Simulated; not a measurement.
# Magnetic state of VBrO from several starts, part 2 of 2

Aim: find out whether VBrO carries moments, and which collinear order costs least.

Plane-wave spin-polarised DFT; first run at PBEsol with U = 2.56 eV on V d; each input names its own settings.

So far, largest site moment (μB): step 2 (order 1, typed as ferro ++) 1.53; step 5 (start 4: antiferro q=(0,1/2,0) +−+−) 1.52; step 6 (run 5 (antiferro q=(1/2,1/2,0) +−+−)) 1.51; step 7 (order 6, typed as antiferro q=(0,1/2,0) +−+−) 1.52; step 8 (start 7: ferro ++) 1.53.

In doubt: couplings from runs with rigid moments are approximate, which bears on exchange couplings and what follows from them.

## (9) Start 8: antiferro q=(1/2,0,0) +−+−

The same order again, its shells started from the orbital state of the lowest run.

input.yaml

```yaml
crystal:
  lattice:
    - [6.76, 0.0, 0.0]
    - [0.0, 3.775, 0.0]
    - [0.0, 0.0, 8.425]
  atoms:
    - { symbol: V, position: [0.25, 0.5, 0.104], spin: 2.0 }
    - { symbol: V, position: [0.75, 0.5, 0.104], spin: -2.0 }
    - { symbol: V, position: [0.0, 0.0, 0.896], spin: 2.0 }
    - { symbol: V, position: [0.5, 0.0, 0.896], spin: -2.0 }
    - { symbol: Br, position: [0.0, 0.5, 0.328] }
    - { symbol: Br, position: [0.5, 0.5, 0.328] }
    - { symbol: Br, position: [0.25, 0.0, 0.672] }
    - { symbol: Br, position: [0.75, 0.0, 0.672] }
    - { symbol: O, position: [0.0, 0.5, 0.963] }
    - { symbol: O, position: [0.5, 0.5, 0.963] }
    - { symbol: O, position: [0.25, 0.0, 0.037] }
    - { symbol: O, position: [0.75, 0.0, 0.037] }
magnetization:
  spin_polarized: true
kpoints:
  mp_grid: { grid: [4, 8, 4] }
hamiltonian:
  xc: pbesol
  hubbard:
    occupation_matrices:
      a0_more:
        matrix:
          - [0.9337, 0.0, 0.0, -0.1889, 0.0004]
          - [0.0, 0.2897, 0.0012, 0.0, 0.0]
          - [0.0, 0.0012, 0.1536, 0.0, 0.0003]
          - [-0.1889, 0.0, 0.0, 0.3123, -0.0015]
          - [0.0004, 0.0, 0.0003, -0.0015, 0.9898]
      a0_less:
        matrix:
          - [0.1005, 0.0, 0.0, 0.0563, -0.0009]
          - [0.0, 0.2203, 0.0002, 0.0, 0.0]
          - [0.0, 0.0002, 0.108, 0.0, 0.0]
          - [0.0563, 0.0, 0.0, 0.1898, 0.0003]
          - [-0.0009, 0.0, 0.0, 0.0003, 0.0789]
      a1_more:
        matrix:
          - [0.9337, 0.0, 0.0, -0.1889, 0.0004]
          - [0.0, 0.2897, 0.0012, 0.0, 0.0]
          - [0.0, 0.0012, 0.1536, 0.0, 0.0003]
          - [-0.1889, 0.0, 0.0, 0.3123, -0.0015]
          - [0.0004, 0.0, 0.0003, -0.0015, 0.9898]
      a1_less:
        matrix:
          - [0.1005, 0.0, 0.0, 0.0563, -0.0009]
          - [0.0, 0.2203, 0.0002, 0.0, 0.0]
          - [0.0, 0.0002, 0.108, 0.0, 0.0]
          - [0.0563, 0.0, 0.0, 0.1898, 0.0003]
          - [-0.0009, 0.0, 0.0, 0.0003, 0.0789]
    sites:
      - { site: 0, l: d, u_eff: 2.56, starting_ns: [{ spin: up, occupation_matrix: a0_more }, { spin: down, occupation_matrix: a0_less }] }
      - { site: 1, l: d, u_eff: 2.56, starting_ns: [{ spin: up, occupation_matrix: a0_less }, { spin: down, occupation_matrix: a0_more }] }
      - { site: 2, l: d, u_eff: 2.56, starting_ns: [{ spin: up, occupation_matrix: a1_more }, { spin: down, occupation_matrix: a1_less }] }
      - { site: 3, l: d, u_eff: 2.56, starting_ns: [{ spin: up, occupation_matrix: a1_less }, { spin: down, occupation_matrix: a1_more }] }
    projectors: ortho-atomic
scf:
  occupations: { method: fermi_dirac, width: 0.1 }
  lower_state_search: "off"
checkpoint:
  write: ground.run
  compress: false
  write_wavefunctions: false
  write_every: 100000
```

The run is started by

```
dft run input.yaml --threads 4 --pin off --max-ram 8192MiB --backend cpu --events-out ev --progress --plain --runs-dir out
```

Run time: 34 s. Hardware: 4 threads of Arm Neoverse V1, shared host; peak memory 1.9 GiB; 2.3 min of CPU time.

The run ends antiferromagnetic, with moments up to 1.51 μB, 1.30 meV an atom above the first run in free energy.

It ends on the same state as the earlier run of this order.

## (10) Order 9, typed as antiferro +−

An open shell under U can end in several orbital states, so this order is run again from the occupation matrices of the lowest run so far.

input.yaml

```yaml
crystal:
  lattice:
    - [3.38, 0.0, 0.0]
    - [0.0, 3.775, 0.0]
    - [0.0, 0.0, 8.425]
  atoms:
    - { symbol: V, position: [0.5, 0.5, 0.104], spin: 2.0 }
    - { symbol: V, position: [0.0, 0.0, 0.896], spin: -2.0 }
    - { symbol: Br, position: [0.0, 0.5, 0.328] }
    - { symbol: Br, position: [0.5, 0.0, 0.672] }
    - { symbol: O, position: [0.0, 0.5, 0.963] }
    - { symbol: O, position: [0.5, 0.0, 0.037] }
magnetization:
  spin_polarized: true
kpoints:
  mp_grid: { grid: [8, 8, 4] }
hamiltonian:
  xc: pbesol
  hubbard:
    occupation_matrices:
      a0_more:
        matrix:
          - [0.9337, 0.0, 0.0, -0.1889, 0.0004]
          - [0.0, 0.2897, 0.0012, 0.0, 0.0]
          - [0.0, 0.0012, 0.1536, 0.0, 0.0003]
          - [-0.1889, 0.0, 0.0, 0.3123, -0.0015]
          - [0.0004, 0.0, 0.0003, -0.0015, 0.9898]
      a0_less:
        matrix:
          - [0.1005, 0.0, 0.0, 0.0563, -0.0009]
          - [0.0, 0.2203, 0.0002, 0.0, 0.0]
          - [0.0, 0.0002, 0.108, 0.0, 0.0]
          - [0.0563, 0.0, 0.0, 0.1898, 0.0003]
          - [-0.0009, 0.0, 0.0, 0.0003, 0.0789]
      a1_more:
        matrix:
          - [0.9337, 0.0, 0.0, -0.1889, 0.0004]
          - [0.0, 0.2897, 0.0012, 0.0, 0.0]
          - [0.0, 0.0012, 0.1536, 0.0, 0.0003]
          - [-0.1889, 0.0, 0.0, 0.3123, -0.0015]
          - [0.0004, 0.0, 0.0003, -0.0015, 0.9898]
      a1_less:
        matrix:
          - [0.1005, 0.0, 0.0, 0.0563, -0.0009]
          - [0.0, 0.2203, 0.0002, 0.0, 0.0]
          - [0.0, 0.0002, 0.108, 0.0, 0.0]
          - [0.0563, 0.0, 0.0, 0.1898, 0.0003]
          - [-0.0009, 0.0, 0.0, 0.0003, 0.0789]
    sites:
      - { site: 0, l: d, u_eff: 2.56, starting_ns: [{ spin: up, occupation_matrix: a0_more }, { spin: down, occupation_matrix: a0_less }] }
      - { site: 1, l: d, u_eff: 2.56, starting_ns: [{ spin: up, occupation_matrix: a1_less }, { spin: down, occupation_matrix: a1_more }] }
    projectors: ortho-atomic
scf:
  occupations: { method: fermi_dirac, width: 0.1 }
  lower_state_search: "off"
checkpoint:
  write: ground.run
  compress: false
  write_wavefunctions: false
  write_every: 100000
```

Elapsed: 37 s, on 4 threads; peak memory 1.2 GiB.

The run ends antiferromagnetic, with moments up to 1.50 μB, 2.93 meV an atom above the first run in free energy.

It ends on the same state as the earlier run of this order.

## (11) Ranking

Lowest of the starts tried; no proof of the ground state. Ranking, by row:

| typed order | final state | order kept | energy over the lowest (meV an atom) | energy (meV a magnetic atom) | largest moment (μB) | net moment (μB a cell) | atoms |
| --- | --- | --- | --- | --- | --- | --- | --- |
| antiferro q=(1/2,1/2,0) +-+- | antiferromagnetic | yes | 0 | 0 | 1.51 | 0 | 12 |
| antiferro q=(0,1/2,0) +-+- | antiferromagnetic | yes | 0.026 | 0.079 | 1.516 | 0 | 12 |
| ferro ++ | ferromagnetic | yes | 2.484 | 7.452 | 1.532 | 4 | 6 |
| antiferro q=(1/2,0,0) +-+- | antiferromagnetic | yes | 3.783 | 11.35 | 1.509 | 0 | 12 |
| antiferro +- | antiferromagnetic | yes | 5.417 | 16.25 | 1.498 | 0 | 6 |

## (12) Do the couplings give these energies?

Couplings from a run on the lowest state (rigid moments), the nearest shells, then any above a tenth of the largest J:

| pair | distance (Å) | mean J (meV) | range within the shell (meV) |
| --- | --- | --- | --- |
| V–V | 3.08 | 1.15 | 0.041 |
| V–V | 3.38 | 0.103 | 0 |
| V–V | 3.77 | -2.86 | 0 |
| V–V | 5.07 | 0.0119 | 0.021 |
| V–V | 5.69 | 0.0605 | 0 |
| V–V | 6.16 | 0.193 | 0.015 |
| V–V | 6.76 | -0.165 | 0 |
| V–V | 7.14 | 0.0178 | 0 |

With E = −Σ J e·e over ordered pairs, summed pair by pair out to 10.49 Å, the orders cost (meV a magnetic atom):

| typed order | self-consistent | from the couplings |
| --- | --- | --- |
| antiferro q=(1/2,1/2,0) +-+- | 0.0 | 0.0 |
| antiferro q=(0,1/2,0) +-+- | 0.1 | -0.3 |
| ferro ++ | 7.5 | 5.4 |
| antiferro q=(1/2,0,0) +-+- | 11.3 | 11.5 |
| antiferro +- | 16.3 | 16.7 |

## (13) Outcome

| Quantity | Value |
| --- | --- |
| lowest state found | antiferromagnetic (typed antiferro q=(1/2,1/2,0) +−+−) |
| largest site moment in that state | 1.51 μB |
| net moment a cell in that state | 0 μB |
| next state | antiferromagnetic, 0.0787 meV a magnetic atom higher |

**Reading.** Of the runs that finished, the antiferromagnetic state from the start «antiferro q=(1/2,1/2,0) +−+−» lies lowest, with moments up to 1.51 μB, 0.079 meV a magnetic atom below the next, another antiferromagnetic state. The two lowest states lie so close that the mesh, the functional or spin–orbit coupling could swap them. The moments on V change by no more than 3 % between the orders, so they keep their size. A coupling run on the lowest state with moments reads a negative rotation (-3.5 meV a cell at q = (0.40, -0.30, 0.00) of its cell, a point of a coarse mesh), so another order, collinear or not, may lie lower; for orders in the ranking the self-consistent energies outweigh this reading. The couplings rank the orders otherwise than the self-consistent runs; why was not tested. These are free energies at a smearing of 0.1 eV; extrapolated to zero width the step to the next state is 0.129 meV a magnetic atom.

Caveats: Only 5 distinct end states were reached, which is no proof of the ground state: further patterns and wavevectors are not in the ranking. The cell is a database entry; whether it is the phase that this substance takes at low temperature was not checked, so the results belong to this structure alone. The program's own search for lower states was off in the run that this rests on.

[Logs and program files are shortened in this print: banners, set-up blocks, solver, clock and traceback lines can be left out without a mark of their own.]

[Logs are printed without paths, hosts, clocks, repeated set-up lines and the standing remarks that a program may print on its own settings, such as how far it seeks lower states.]

[Hosts, paths, dates, database ids (printed as entryN), source tags and the programs' standing remarks are cut or masked in the printed files.]

[Where a cell is said to come from a database of computed structures, the database is the Materials Project.]
